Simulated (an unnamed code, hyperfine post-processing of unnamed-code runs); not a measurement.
# Fermi-contact shifts in Li2FeP2O7, part 2 of 2

How far does Fe shift the 7Li, 31P and 17O resonances of Li2FeP2O7 at 320 K?

DFT, PBEsol+U, plane-wave PAW, default files, collinear spin, scalar-relativistic.

So far. Step 2 (All moments parallel): Spin density in the ac plane at fractional y = 0.269, with atoms of O and Li within 0.2 Å of it.

## 3. Reversing single moments

Above the ordering point the moments are not free: their couplings set the Weiss constant, which scales every shift. Reversing one ion measures these couplings, and shows at once how much of each shift that ion sends.

input.yaml

```yaml
crystal:
  lattice:
    - [5.0409651206, 0.0, 0.0]
    - [2.5191009897, 4.4780466179, 0.0]
    - [0.023896183, 2.6662413163, 12.9574888776]
  atoms:
    - { symbol: Fe, position: [0.0, 0.0, 0.0], spin: -3.5 }
    - { symbol: Fe, position: [0.5, 0.0, 0.5], spin: 3.5 }
    - { symbol: P, position: [0.2111834995, 0.5857166481, 0.6286343083] }
    - { symbol: P, position: [0.2978862601, 0.4139334373, 0.8716615275] }
    - { symbol: P, position: [0.7021137399, 0.5860665627, 0.1283384725] }
    - { symbol: P, position: [0.7888165005, 0.4142833519, 0.3713656917] }
    - { symbol: O, position: [0.6093855814, 0.1215490622, 0.8964406894] }
    - { symbol: O, position: [0.0389902619, 0.3650649411, 0.9140300642] }
    - { symbol: O, position: [0.5165143772, 0.6859763154, 0.4031463634] }
    - { symbol: O, position: [0.211173549, 0.4995867961, 0.7502068034] }
    - { symbol: O, position: [0.9035879268, 0.6341949674, 0.5867607395] }
    - { symbol: O, position: [0.2300738149, 0.8784255955, 0.6035442838] }
    - { symbol: O, position: [0.7015630991, 0.314162402, 0.0967830963] }
    - { symbol: O, position: [0.2984369009, 0.685837598, 0.9032169037] }
    - { symbol: O, position: [0.7699261851, 0.1215744045, 0.3964557162] }
    - { symbol: O, position: [0.0964120732, 0.3658050326, 0.4132392605] }
    - { symbol: O, position: [0.788826451, 0.5004132039, 0.2497931966] }
    - { symbol: O, position: [0.4834856228, 0.3140236846, 0.5968536366] }
    - { symbol: O, position: [0.9610097381, 0.6349350589, 0.0859699358] }
    - { symbol: O, position: [0.3906144186, 0.8784509378, 0.1035593106] }
    - { symbol: Li, position: [0.1211852544, 0.7310595942, 0.401436532] }
    - { symbol: Li, position: [0.3512307541, 0.2692596447, 0.0985039041] }
    - { symbol: Li, position: [0.6487692459, 0.7307403553, 0.9014960959] }
    - { symbol: Li, position: [0.8788147456, 0.2689404058, 0.598563468] }
magnetization:
  spin_polarized: true
kpoints:
  mp_grid: { grid: [6, 6, 2] }
scf:
  lower_state_search: "off"
  occupations: { method: fermi_dirac, width: 0.02 }
hamiltonian:
  xc: pbesol
  hubbard: [{ species: Fe, l: d, u_eff: 4 }]
output:
  efg:
    contact_densities: true
    quadrupole_moments_barn: { O: -0.02558, Li: -0.0401 }
  forces: false
```

Started as:

```bash
$ dft run input.yaml --threads 4 --pin off --max-ram 16384MiB --backend cpu --events-out ev --progress --plain --runs-dir out
```

Log:

```text
[a pick of lines, long numbers rounded; other set-up, energy and force rows are left out]
[...]
atom   1  Fe V_zz =   +20.390109   η = 0.1285   by run symmetry: allowed
[...]
atom   2  Fe V_zz =   +20.463945   η = 0.1220   by run symmetry: allowed
[...]
atom   3  P  V_zz =    +5.260687   η = 0.1397   by run symmetry: allowed
[...]
atom   4  P  V_zz =    +5.263613   η = 0.1427   by run symmetry: allowed
[...]
atom   5  P  V_zz =    +5.263613   η = 0.1427   by run symmetry: allowed
[...]
atom   6  P  V_zz =    +5.260687   η = 0.1397   by run symmetry: allowed
[...]
atom   7  O  V_zz =    +8.896985   η = 0.2626   by run symmetry: allowed   C_q = -5.5030 MHz
[...]
atom   8  O  V_zz =    +9.209133   η = 0.3489   by run symmetry: allowed   C_q = -5.6960 MHz
[...]
atom   9  O  V_zz =    +8.963420   η = 0.3056   by run symmetry: allowed   C_q = -5.5441 MHz
[...]
atom  14  O  V_zz =    +8.963001   η = 0.3049   by run symmetry: allowed   C_q = -5.5438 MHz
[...]
atom  15  O  V_zz =    +8.905751   η = 0.2651   by run symmetry: allowed   C_q = -5.5084 MHz
[...]
atom  16  O  V_zz =    +9.196831   η = 0.3457   by run symmetry: allowed   C_q = -5.6884 MHz
[...]
atom  17  O  V_zz =   +15.015889   η = 0.0427   by run symmetry: allowed   C_q = -9.2877 MHz
[...]
atom  18  O  V_zz =    +8.963420   η = 0.3056   by run symmetry: allowed   C_q = -5.5441 MHz
[...]
atom  19  O  V_zz =    +9.209133   η = 0.3489   by run symmetry: allowed   C_q = -5.6960 MHz
[...]
atom  20  O  V_zz =    +8.896985   η = 0.2626   by run symmetry: allowed   C_q = -5.5030 MHz
[...]
atom  21  Li V_zz =    +0.339703   η = 0.0932   by run symmetry: allowed   C_q = -0.3294 MHz
[...]
atom  22  Li V_zz =    +0.339641   η = 0.0990   by run symmetry: allowed   C_q = -0.3293 MHz
[...]
atom  23  Li V_zz =    +0.339641   η = 0.0990   by run symmetry: allowed   C_q = -0.3293 MHz
[...]
atom  24  Li V_zz =    +0.339703   η = 0.0932   by run symmetry: allowed   C_q = -0.3294 MHz
[...]
Occupation matrices written to <dir>
```

Wall time 1.9 min (4 threads of Arm Neoverse V1, shared host); peak memory 2.4 GiB.

The parallel state has -20534.6136 eV at zero smearing. Each flip reverses one ion with all its periodic images. It gives an energy and, by half the change of the contact field, the share of that set of ions in each shift at 320 K (ppm; atoms of one site can get unlike shares):

```csv
atom reversed,energy (eV),change (meV),Li(1),Li(2),P(1),P(2),O(1),O(2),O(3)
Fe1,-20534.6140,-0.4,0.2,73,266,7530,13800,14100,21
Fe2,-20534.6140,-0.4,71,0.2,7460,261,23,43,13500
```

In mean-field theory Θ = ΔE (S + 1) / (6 S k_B), as a plain mean over the flips, not weighted by how often each ion occurs: Θ = -1 K. Couplings between an ion and its own images are missing, and in this cell images lie no farther than 1.2 times the shortest distance between magnetic ions, so couplings that may matter are lost and this Θ is not relied on. Θ = 0 is used for the shifts.

## 4. Cost against result

Spin transfer to the ligands hangs on how far the functional delocalises the open shell, so other levels show how much the fields depend on it.

Contact fields (T) with all moments parallel; times on 4 threads of Arm Neoverse V1, shared host. Each level takes the cutoff that its files ask for.

```csv
level,moment (μB),time,Li(1),Li(2),P(1),P(2),O(1),O(2)
PBEsol +U Fe 4 eV,8.00,2.6 min,0.0169,0.0175,1.84,1.86,3.28,3.36
r2SCAN +U Fe 2 eV,8.00,4.8 min,0.0129,0.0135,1.85,1.87,3.81,4.08
PBEsol,8.00,2.3 min,0.0268,0.0276,2.08,2.10,4.14,4.28
```

## 5. Shifts at temperature

The shift is δ = B · g μB (S + 1) / (3 k_B (T − Θ)) with g = 2; at 320 K and Θ = 0 K one tesla gives 4198 ppm. The anisotropy is a sum over point dipoles on the Fe ions, scaled alike; on atoms bound to Fe, spin in their own p shell adds an anisotropy that this leaves out.

```csv
site,nucleus,δ_iso (ppm),reduced anisotropy (ppm),asymmetry
Li(1),7Li,71,-639,0.29
Li(2),7Li,74,-637,0.29
P(1),31P,7720,-216,0.22
P(2),31P,7790,-219,0.20
O(1),17O,13800,2840,0.07
O(2),17O,14100,3150,0.04
O(3),17O,13500,2700,0.04
O(4),17O,3630,562,0.07
O(5),17O,14000,3110,0.03
O(6),17O,13700,2850,0.07
O(7),17O,13600,2700,0.04
```

The reduced anisotropy is δ_zz − δ_iso, with zz the principal value farthest from δ_iso. The Weiss constant adds its own doubt: exchange couplings from semilocal functionals with a U can miss even their sign, and a Θ lower by 100 K would lower every shift by 24 %.

7Li MAS at 2.35 T (38.9 MHz), 30 kHz, 320 K; contact and dipolar shift alone, no orbital or quadrupolar part; lines under 1.5 % of the strongest are left out. NMR lines, with heights relative to the strongest:

```csv
position (ppm),label,intensity
-700.4,Li(1) -1,4.3
-697.9,Li(2) -1,4.3
71.0,Li(1) centre,100
73.5,Li(2) centre,100
842.4,Li(1) +1,5.4
845.0,Li(2) +1,5.4
```

## 6. Summary of results

* spin of Fe: 2.00
* Weiss constant, mean field (rough, not used): -1 K
* 7Li contact shift at 320 K, Θ = 0 K: 71, 74 ppm
* 31P contact shift at 320 K, Θ = 0 K: 7720, 7790 ppm
* 17O contact shift at 320 K, Θ = 0 K: 13800, 14100, 13500, 3630, 14000, 13700, 13600 ppm

**Reading.** At 320 K the Fe moments shift 7Li on Li(1) by 71 ppm, 7Li on Li(2) by 74 ppm, 31P on P(1) by 7720 ppm, 31P on P(2) by 7790 ppm, 17O on O(1) by 13800 ppm and 17O on O(2) by 14100 ppm, scaled with a pure Curie law. No measured Weiss constant is at hand, and the one from single flips is too rough to scale with, so the shifts are given for a pure Curie law; each 30 K of Θ would move them by about 9 %. Over the levels shown that keep the moment, the field at Li(1) runs from 0.0129 T (r2SCAN +U Fe 2 eV) to 0.0268 T (PBEsol). 1 further run of this session (trial settings, or flips that did not finish) is not shown. All this holds only well above the ordering temperature and the strongest exchange, neither of which is computed. The orbital (chemical) shift and the pseudocontact shift from g anisotropy are not included. The moment is taken as spin only; Fe in this state can carry an orbital part, which raises the real effective moment. For anions bound to the magnetic ion the point-dipole anisotropy lacks the spin in their own p orbitals, and their lines are broad and relax fast. The dipole sum is for a spherical crystallite; bulk susceptibility, which broadens real lines, and quadrupolar couplings are left out.

[Logs are printed without paths, hosts, clocks, repeated set-up lines and the standing remarks that a program may print on its own settings, such as how far it seeks lower states.]

[Hosts, paths, dates, database ids (printed as entryN), source tags and the programs' standing remarks are cut or masked in the printed files.]
